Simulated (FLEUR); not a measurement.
# ZrNi5: parallel and opposed starts

A self-consistent run ends on one state, which hangs on the start. Several orders of ZrNi5 are started in FLEUR and their energies compared.

Calculated with FLEUR MaX-R8.1; PBE; all-electron FLAPW, Dirac cores, scalar-relativistic bands.

The database entry behind the starting cell has ideal inner coordinates that were not refined, so it need not match the best structure at ambient conditions.

**1. The starting structure**

The structure is cubic, space group F-43m (No. 216). Conventional cell: a = 6.702 Å, b = 6.702 Å, c = 6.702 Å, α = 90.00°, β = 90.00°, γ = 90.00°. Nearest to Zr lie 16 Ni at 2.78 to 2.90 Å. Nearest to Ni lie 12 Ni at 2.78 Å and 4 Zr at 2.90 Å. Ni has 9 Ni at 2.37 to 2.78 Å and 3 Zr at 2.78 Å nearest. Farther neighbours are not listed.

Coordinates:

```
Zr Ni
1.0
     0.00000    3.35100    3.35100
     3.35100    0.00000    3.35100
     3.35100    3.35100    0.00000
Zr Ni
1 5
Direct
  0.00000 0.00000 0.00000
  0.25000 0.25000 0.25000
  0.62500 0.62500 0.62500
  0.12500 0.62500 0.62500
  0.62500 0.62500 0.12500
  0.62500 0.12500 0.62500
```

**2. Start 1: ferro +++++**

The parallel start comes first: it shows whether parallel moments hold.

inpgen writes inp.xml from crystal.txt; cutoffs, mixing, functional, smearing and local orbitals are then set in the file. The k list default-1 (kpts.xml, not shown) is a Γ-centred 8×8×8 mesh; where the ranks do not divide the number of points, some are split in two of half the weight.

Input file inp.xml:

```
<?xml version="1.0" encoding="UTF-8" standalone="no"?>
<fleurInput fleurInputVersion="0.39">
   <comment>
      ZrNi5
   </comment>
   <calculationSetup>
      <cutoffs Kmax="3.76" Gmax="11.3" GmaxXC="11.3" numbands="0"/>
      <scfLoop itmax="90" minDistance="0.00002" maxIterBroyd="15" imix="Anderson" alpha="0.05" precondParam="0.0" spinf="2.0" sdNocoIR="T"/>
      <coreElectrons ctail="T" frcor="F" kcrel="0" coretail_lmax="0"/>
      <xcFunctional name="pbe" relativisticCorrections="F"/>
      <magnetism jspins="2"/>
      <soc l_soc="F" theta="0.0" phi="0.0" spav="F"/>
      <expertModes spex="0" secvar="F"/>
      <geometryOptimization l_f="F" forcealpha="1.0" forcemix="BFGS" epsdisp="0.00001" epsforce="0.00001"/>
      <ldaU l_linMix="F" mixParam="0.05" spinf="1.0"/>
   </calculationSetup>
   <cell>
      <bzIntegration valenceElectrons="102.0" mode="hist" fermiSmearingEnergy="0.00183747">
         <kPointListSelection listName="default-1"/>
         <xi:include xmlns:xi="http://www.w3.org/2001/XInclude" href="kpts.xml"> </xi:include>
      </bzIntegration>
      <xi:include xmlns:xi="http://www.w3.org/2001/XInclude" href="sym.xml"> </xi:include>
      <bulkLattice scale="1.0">
         <bravaisMatrix>
            <row-1>    0.0000000000000000     6.3324722435345997     6.3324722435345997</row-1>
            <row-2>    6.3324722435345997     0.0000000000000000     6.3324722435345997</row-2>
            <row-3>    6.3324722435345997     6.3324722435345997     0.0000000000000000</row-3>
         </bravaisMatrix>
      </bulkLattice>
   </cell>
   <atomSpecies>
      <species name="Zirconium (Zr)" element="Zr" atomicNumber="40">
         <mtSphere radius="2.8" gridPoints="925" logIncrement="0.014"/>
         <atomicCutoffs lmax="10" lnonsphr="8"/>
         <electronConfig flipSpins="F">
            <coreConfig>(1s1/2) (2s1/2) (2p1/2) (2p3/2) (3s1/2) (3p1/2) (3p3/2) (3d3/2) (3d5/2)</coreConfig>
            <valenceConfig>(4s1/2) (4p1/2) (4p3/2) (5s1/2) (4d3/2) (4d5/2)</valenceConfig>
            <stateOccupation state="(4d3/2)" spinUp="0.400000" spinDown="0.400000"/>
            <stateOccupation state="(4d5/2)" spinUp="0.600000" spinDown="0.600000"/>
         </electronConfig>
         <energyParameters s="5" p="5" d="4" f="4"/>
         <lo type="SCLO" l="0" n="4" eDeriv="0"/>
         <lo type="SCLO" l="1" n="4" eDeriv="0"/>
      </species>
      <species name="Nickel (Ni1.000" element="Ni" atomicNumber="28">
         <mtSphere radius="2.18" gridPoints="721" logIncrement="0.017"/>
         <atomicCutoffs lmax="8" lnonsphr="6"/>
         <electronConfig flipSpins="F">
            <coreConfig>(1s1/2) (2s1/2) (2p1/2) (2p3/2)</coreConfig>
            <valenceConfig>(3s1/2) (3p1/2) (3p3/2) (4s1/2) (3d3/2) (3d5/2)</valenceConfig>
            <stateOccupation state="(3d3/2)" spinUp="1.6" spinDown="1.6"/>
            <stateOccupation state="(3d5/2)" spinUp="2.9" spinDown="1.9"/>
         </electronConfig>
         <energyParameters s="4" p="4" d="3" f="4"/>
         <lo type="SCLO" l="0" n="3" eDeriv="0"/>
         <lo type="SCLO" l="1" n="3" eDeriv="0"/>
      </species>
   </atomSpecies>
   <atomGroups>
      <atomGroup species="Zirconium (Zr)">
         <relPos label="                   1">.0000000000 .0000000000 .0000000000</relPos>
         <force calculate="T" relaxXYZ="TTT"/>
      </atomGroup>
      <atomGroup species="Nickel (Ni1.000">
         <relPos label="                   2">1.000/4.000 1.000/4.000 1.000/4.000</relPos>
         <force calculate="T" relaxXYZ="TTT"/>
      </atomGroup>
      <atomGroup species="Nickel (Ni1.000">
         <relPos label="                   3">-3.000/8.000 -3.000/8.000 -3.000/8.000</relPos>
         <relPos label="                   4">1.000/8.000 -3.000/8.000 -3.000/8.000</relPos>
         <relPos label="                   5">-3.000/8.000 -3.000/8.000 1.000/8.000</relPos>
         <relPos label="                   6">-3.000/8.000 1.000/8.000 -3.000/8.000</relPos>
         <force calculate="T" relaxXYZ="TTT"/>
      </atomGroup>
   </atomGroups>
   <output dos="F" band="F" slice="F">
      <bandDOS minEnergy="-.5*Htr" maxEnergy="0.5*Htr" sigma="0.015" storeEVData="T"/>
      <plotting iplot="0" polar="F">
         <plot TwoD="T" vec1="  1.0  0.0  0.0" vec2="  0.0  1.0  0.0" vec3="  0.0  0.0  1.0" zero="  0.0  0.0  0.0" file="plot"/>
      </plotting>
      <moessbauerParams electricFieldGradient="F" isomerShift="F" coreHyperfine="F" valenceHyperfine="F"/>
   </output>
</fleurInput>
```

Input file crystal.txt:

```
ZrNi5
&input film=F cartesian=F /
0.00000000000  3.35100000000  3.35100000000
3.35100000000  0.00000000000  3.35100000000
3.35100000000  3.35100000000  0.00000000000
1.8897261246
1.0 1.0 1.0

6
40 0.00000000000  0.00000000000  0.00000000000
28 0.25000000000  0.25000000000  0.25000000000 : 1.000
28 0.62500000000  0.62500000000  0.62500000000 : 1.000
28 0.12500000000  0.62500000000  0.62500000000 : 1.000
28 0.62500000000  0.62500000000  0.12500000000 : 1.000
28 0.62500000000  0.12500000000  0.62500000000 : 1.000

&kpt div1=8 div2=8 div3=8 gamma=T /
```

The run is started by

```sh
$ OMP_NUM_THREADS=1 inpgen -f crystal.txt > inpgen.log  # inp.xml is then edited as shown
$ OMP_NUM_THREADS=1 mpirun -n 4 fleur_MPI > fleur.log
```

Output:

```text
Welcome to FLEUR        (www.flapw.de)
      MaX-Release 8.1          (www.max-centre.eu)

 ========== k-point set info ==========
 Selected k-point list: default-1
 k-point list type: mesh
 0 x 0 x 0
 Number of k points: 32

 ------------Calculation Setup---------------------------
 Number of MPI-tasks      :            4
 Number of PE/node        :            4
 Number of OMP-threads    :            1
 k-points in parallel     :            4
 pe's per k-point         :            1
 No of k-point loops      :            8
 Eigenvalue solver        :       lapack
 Number of basis functions:          505
 Approximate size of matrices (H+S) per k-point:         0.008 GB
 --------------------------------------------------------
 Iteration:     1   Distance:      22.26054609 me/bohr^3
 Iteration:     2   Distance:      19.63078644 me/bohr^3
 Iteration:     3   Distance:      16.20412613 me/bohr^3
 Iteration:     4   Distance:      14.12250309 me/bohr^3
 Iteration:     5   Distance:       7.94900913 me/bohr^3
 Iteration:     6   Distance:       6.05467485 me/bohr^3
 Iteration:     7   Distance:       4.78983890 me/bohr^3
 Iteration:     8   Distance:       3.27975770 me/bohr^3
 Iteration:     9   Distance:       2.06167490 me/bohr^3
 Iteration:    10   Distance:       2.00801260 me/bohr^3
[... 37 iterations left out ...]
 Iteration:    48   Distance:       0.00034931 me/bohr^3
 Iteration:    49   Distance:       0.00026145 me/bohr^3
 Iteration:    50   Distance:       0.00023549 me/bohr^3
 Iteration:    51   Distance:       0.00017445 me/bohr^3
 Iteration:    52   Distance:       0.00011690 me/bohr^3
 Iteration:    53   Distance:       0.00005855 me/bohr^3
 Iteration:    54   Distance:       0.00009650 me/bohr^3
 Iteration:    55   Distance:       0.00007294 me/bohr^3
 Iteration:    56   Distance:       0.00002932 me/bohr^3
 Iteration:    57   Distance:       0.00001276 me/bohr^3

 ********************************************************************
 Run finished successfully
 Stop message:
   all done
 ********************************************************************

--- out.xml (last complete iteration) ---
<iteration numberForCurrentRun="   57" overallNumber="   57">
         [... left out ...]
         <bandgap value="0.0051330046" units="eV"/>
         <sumValenceSingleParticleEnergies value="-85.0522032416" units="Htr"/>
         <FermiEnergy value="0.3546016323" units="Htr"/>
         <valenceDensity>
            <mtCharges spin="1">
               <mtCharge atomType="1" total="5.2706767" s="1.1611186" p="3.1408143" d="0.9109540" f="0.0427363"/>
               <mtCharge atomType="2" total="8.4377533" s="1.1646276" p="3.1095683" d="4.1585774" f="0.0040388"/>
               <mtCharge atomType="3" total="8.4706340" s="1.2090300" p="3.1707523" d="4.0778401" f="0.0099883"/>
            </mtCharges>
            <mtCharges spin="2">
               <mtCharge atomType="1" total="5.2825835" s="1.1626792" p="3.1423224" d="0.9194915" f="0.0430446"/>
               <mtCharge atomType="2" total="8.2598492" s="1.1634341" p="3.1104599" d="3.9809382" f="0.0040719"/>
               <mtCharge atomType="3" total="8.4474557" s="1.2081384" p="3.1720464" d="4.0542434" f="0.0100113"/>
            </mtCharges>
            <spinDependentCharge spin="1" total="51.1197889" interstitial="3.5288229" mtSpheres="47.5909660"/>
            <spinDependentCharge spin="2" total="50.8802111" interstitial="3.5479556" mtSpheres="47.3322555"/>
            <totalCharge value="102.0000000000"/>
         </valenceDensity>
         [... left out ...]
         <allElectronCharges>
            <spinDependentCharge spin="1" total="90.1197889" interstitial="3.5288232" mtSpheres="86.5909656"/>
            <spinDependentCharge spin="2" total="89.8802111" interstitial="3.5479559" mtSpheres="86.3322552"/>
            <totalCharge value="179.9999999951"/>
         </allElectronCharges>
         <magneticMomentsInMTSpheres units="muBohr">
            <globalMagMoment atomType="1" vec="0.00000   0.00000  -0.01191"/>
            <localMagMoment atomType="1" vec="0.00000   0.00000  -0.01191"/>
            <globalMagMoment atomType="2" vec="0.00000   0.00000   0.17790"/>
            <localMagMoment atomType="2" vec="0.00000   0.00000   0.17790"/>
            <globalMagMoment atomType="3" vec="0.00000   0.00000   0.02318"/>
            <localMagMoment atomType="3" vec="0.00000   0.00000   0.02318"/>
         </magneticMomentsInMTSpheres>
         <moessbauerParams unitsHFF="kG" unitsIS="e/bohr^3" unitsEFG="Htr/bohr^2">
         </moessbauerParams>
         <totalEnergy value="   -11203.4398233735" units="Htr">
            <sumOfEigenvalues value="    -6486.0379095315">
               <coreElectrons value="-6400.9857062899"/>
               <valenceElectrons value="-85.0522032416"/>
            </sumOfEigenvalues>
            <densityCoulombPotentialIntegral value="-17368.7199650332"/>
            <densityEffectivePotentialIntegral value="-17930.8468320849"/>
            <chargeDenXCDenIntegral value="-432.3644682829"/>
            <FockExchangeEnergyValence value="0.0000000000"/>
            <FockExchangeEnergyCore value="0.0000000000"/>
            <atomTypeDependentContributions atomType="1">
               <electronNucleiInteractionDifferentMTs value="4337.0176116386"/>
               <MadelungTerm value="-17.0783850550"/>
            </atomTypeDependentContributions>
            <atomTypeDependentContributions atomType="2">
               <electronNucleiInteractionDifferentMTs value="1822.3288108021"/>
               <MadelungTerm value="-13.3261610214"/>
            </atomTypeDependentContributions>
            <atomTypeDependentContributions atomType="3">
               <electronNucleiInteractionDifferentMTs value="7295.7926850404"/>
               <MadelungTerm value="-45.9806415699"/>
            </atomTypeDependentContributions>
            <tkbTimesEntropy value="0.0019605713"/>
            <freeEnergy value="-11203.4417839448"/>
            <extrapolationTo0K value="-11203.4408036592"/>
         </totalEnergy>
         <densityConvergence units="me/bohr^3">
            <chargeDensity spin="1" distance="0.0000060106"/>
            <chargeDensity spin="2" distance="0.0000072030"/>
            <overallChargeDensity distance="0.0000036206"/>
            <spinDensity distance="0.0000127638"/>
         </densityConvergence>
      </iteration>
```

Elapsed: 4.9 min, on 4 MPI ranks of Arm Neoverse V1, shared host; peak memory 0.35 GiB.

Spin moment in the muffin-tin sphere by atom:

```csv
atom,spin moment in the muffin-tin sphere (μB)
Zr1,-0.012
Ni2,0.178
Ni3,0.023
Ni4,0.023
Ni5,0.023
Ni6,0.023
```

This step gave:

```
free energy                                                       : -304861.1817 eV
program's band gap on this mesh (in a metal only a level spacing) : 0.005133 eV
magnetization                                                     : 0.2396 μB
final state                                                       : ferromagnetic
```

The typed pattern was not kept: a seeded moment turned or collapsed.

After 57 cycles the largest moment stands at 0.178 μB.

**3. Order 2, typed as ferri +----**

Reversing part of the moments tests the sign of the couplings between them.

inp.xml, as its differences from that of step 2:

```diff
@@ -57,2 +57,15 @@
       </species>
+      <species name="Nickel (Ni-1.000" element="Ni" atomicNumber="28">
+         <mtSphere radius="2.18" gridPoints="721" logIncrement="0.017"/>
+         <atomicCutoffs lmax="8" lnonsphr="6"/>
+         <electronConfig flipSpins="F">
+            <coreConfig>(1s1/2) (2s1/2) (2p1/2) (2p3/2)</coreConfig>
+            <valenceConfig>(3s1/2) (3p1/2) (3p3/2) (4s1/2) (3d3/2) (3d5/2)</valenceConfig>
+            <stateOccupation state="(3d3/2)" spinUp="1.6" spinDown="1.6"/>
+            <stateOccupation state="(3d5/2)" spinUp="1.9" spinDown="2.9"/>
+         </electronConfig>
+         <energyParameters s="4" p="4" d="3" f="4"/>
+         <lo type="SCLO" l="0" n="3" eDeriv="0"/>
+         <lo type="SCLO" l="1" n="3" eDeriv="0"/>
+      </species>
    </atomSpecies>
@@ -67,3 +80,3 @@
       </atomGroup>
-      <atomGroup species="Nickel (Ni1.000">
+      <atomGroup species="Nickel (Ni-1.000">
          <relPos label="                   3">-3.000/8.000 -3.000/8.000 -3.000/8.000</relPos>
```

Input file crystal.txt:

```
ZrNi5
&input film=F cartesian=F /
0.00000000000  3.35100000000  3.35100000000
3.35100000000  0.00000000000  3.35100000000
3.35100000000  3.35100000000  0.00000000000
1.8897261246
1.0 1.0 1.0

6
40 0.00000000000  0.00000000000  0.00000000000
28 0.25000000000  0.25000000000  0.25000000000 : 1.000
28 0.62500000000  0.62500000000  0.62500000000 : -1.000
28 0.12500000000  0.62500000000  0.62500000000 : -1.000
28 0.62500000000  0.62500000000  0.12500000000 : -1.000
28 0.62500000000  0.12500000000  0.62500000000 : -1.000

&kpt div1=8 div2=8 div3=8 gamma=T /
```

Output:

```text
[banner, memory and clock lines left out]
Welcome to FLEUR        (www.flapw.de)
      MaX-Release 8.1          (www.max-centre.eu)

 ========== k-point set info ==========
 Selected k-point list: default-1
 k-point list type: mesh
 0 x 0 x 0
 Number of k points: 32

 ------------Calculation Setup---------------------------
 Number of PE/node        :            4
 Number of OMP-threads    :            1
 k-points in parallel     :            4
 pe's per k-point         :            1
 No of k-point loops      :            8
 Eigenvalue solver        :       lapack
 Number of basis functions:          505
 Approximate size of matrices (H+S) per k-point:         0.008 GB
 Iteration:     1   Distance:      21.62933459 me/bohr^3
 Iteration:     2   Distance:      19.06689688 me/bohr^3
 Iteration:     3   Distance:      16.21052803 me/bohr^3
 Iteration:     4   Distance:      14.30254835 me/bohr^3
 Iteration:     5   Distance:       8.22379974 me/bohr^3
 Iteration:     6   Distance:      11.49333800 me/bohr^3
 Iteration:     7   Distance:      11.51786827 me/bohr^3
 Iteration:     8   Distance:       4.53525434 me/bohr^3
 Iteration:     9   Distance:       3.95814978 me/bohr^3
 Iteration:    10   Distance:       3.46520572 me/bohr^3
[... 42 iterations left out ...]
 Iteration:    53   Distance:       0.00171456 me/bohr^3
 Iteration:    54   Distance:       0.00062585 me/bohr^3
 Iteration:    55   Distance:       0.00038182 me/bohr^3
 Iteration:    56   Distance:       0.00016638 me/bohr^3
 Iteration:    57   Distance:       0.00003945 me/bohr^3
 Iteration:    58   Distance:       0.00003775 me/bohr^3
 Iteration:    59   Distance:       0.00003732 me/bohr^3
 Iteration:    60   Distance:       0.00002665 me/bohr^3
 Iteration:    61   Distance:       0.00002159 me/bohr^3
 Iteration:    62   Distance:       0.00001648 me/bohr^3

 ********************************************************************
 Run finished successfully
 Stop message:
   all done
 ********************************************************************

--- out.xml (last complete iteration) ---
<iteration numberForCurrentRun="   62" overallNumber="   62">
         [... left out ...]
         <bandgap value="0.0051330254" units="eV"/>
         <sumValenceSingleParticleEnergies value="-85.0522033273" units="Htr"/>
         <FermiEnergy value="0.3546016307" units="Htr"/>
         <valenceDensity>
            <mtCharges spin="1">
               <mtCharge atomType="1" total="5.2706769" s="1.1611186" p="3.1408143" d="0.9109542" f="0.0427363"/>
               <mtCharge atomType="2" total="8.4377532" s="1.1646276" p="3.1095683" d="4.1585773" f="0.0040388"/>
               <mtCharge atomType="3" total="8.4706336" s="1.2090300" p="3.1707523" d="4.0778397" f="0.0099883"/>
            </mtCharges>
            <mtCharges spin="2">
               <mtCharge atomType="1" total="5.2825835" s="1.1626792" p="3.1423224" d="0.9194915" f="0.0430446"/>
               <mtCharge atomType="2" total="8.2598493" s="1.1634342" p="3.1104599" d="3.9809384" f="0.0040719"/>
               <mtCharge atomType="3" total="8.4474560" s="1.2081384" p="3.1720464" d="4.0542437" f="0.0100113"/>
            </mtCharges>
            <spinDependentCharge spin="1" total="51.1197877" interstitial="3.5288230" mtSpheres="47.5909647"/>
            <spinDependentCharge spin="2" total="50.8802123" interstitial="3.5479555" mtSpheres="47.3322568"/>
            <totalCharge value="102.0000000000"/>
         </valenceDensity>
         [... left out ...]
         <magneticMomentsInMTSpheres units="muBohr">
            <globalMagMoment atomType="1" vec="0.00000   0.00000  -0.01191"/>
            <localMagMoment atomType="1" vec="0.00000   0.00000  -0.01191"/>
            <globalMagMoment atomType="2" vec="0.00000   0.00000   0.17790"/>
            <localMagMoment atomType="2" vec="0.00000   0.00000   0.17790"/>
            <globalMagMoment atomType="3" vec="0.00000   0.00000   0.02318"/>
            <localMagMoment atomType="3" vec="0.00000   0.00000   0.02318"/>
         </magneticMomentsInMTSpheres>
         [... left out ...]
         <totalEnergy value="   -11203.4398233715" units="Htr">
            <sumOfEigenvalues value="    -6486.0379100960">
               <coreElectrons value="-6400.9857067687"/>
               <valenceElectrons value="-85.0522033273"/>
            </sumOfEigenvalues>
            <densityCoulombPotentialIntegral value="-17368.7199667185"/>
            <densityEffectivePotentialIntegral value="-17930.8468337628"/>
            <chargeDenXCDenIntegral value="-432.3644682704"/>
            <FockExchangeEnergyValence value="0.0000000000"/>
            <FockExchangeEnergyCore value="0.0000000000"/>
         [... left out ...]
            <tkbTimesEntropy value="0.0019605704"/>
            <freeEnergy value="-11203.4417839419"/>
            <extrapolationTo0K value="-11203.4408036567"/>
         </totalEnergy>
         <densityConvergence units="me/bohr^3">
            <chargeDensity spin="1" distance="0.0000083182"/>
            <chargeDensity spin="2" distance="0.0000087189"/>
            <overallChargeDensity distance="0.0000043491"/>
            <spinDensity distance="0.0000164775"/>
         </densityConvergence>
      </iteration>
```

Wall time 5.1 min (4 MPI ranks); peak memory 0.35 GiB; 20 min of CPU time.

Spin moment in the muffin-tin sphere by atom:

```csv
atom,spin moment in the muffin-tin sphere (μB)
Zr1,-0.012
Ni2,0.178
Ni3,0.023
Ni4,0.023
Ni5,0.023
Ni6,0.023
```

This step gave:

- free energy: -304861.1817 eV
- program's band gap on this mesh (in a metal only a level spacing): 0.005133 eV
- magnetization: 0.2396 μB
- final state: ferromagnetic

The typed pattern was not kept: a seeded moment turned or collapsed.

It lies level with the first start, and its largest moment is 0.178 μB against 0.178 μB.

(Continued in part 2 of 2.)

[Logs and program files are shortened in this print: banners, set-up blocks, solver, clock and traceback lines can be left out without a mark of their own.]

[Logs are printed without paths, hosts, clocks, repeated set-up lines and the standing remarks that a program may print on its own settings, such as how far it seeks lower states.]

[Hosts, paths, dates, database ids (printed as entryN), source tags and the programs' standing remarks are cut or masked in the printed files.]

[Where a cell is said to come from a database of computed structures, the database is the Materials Project.]
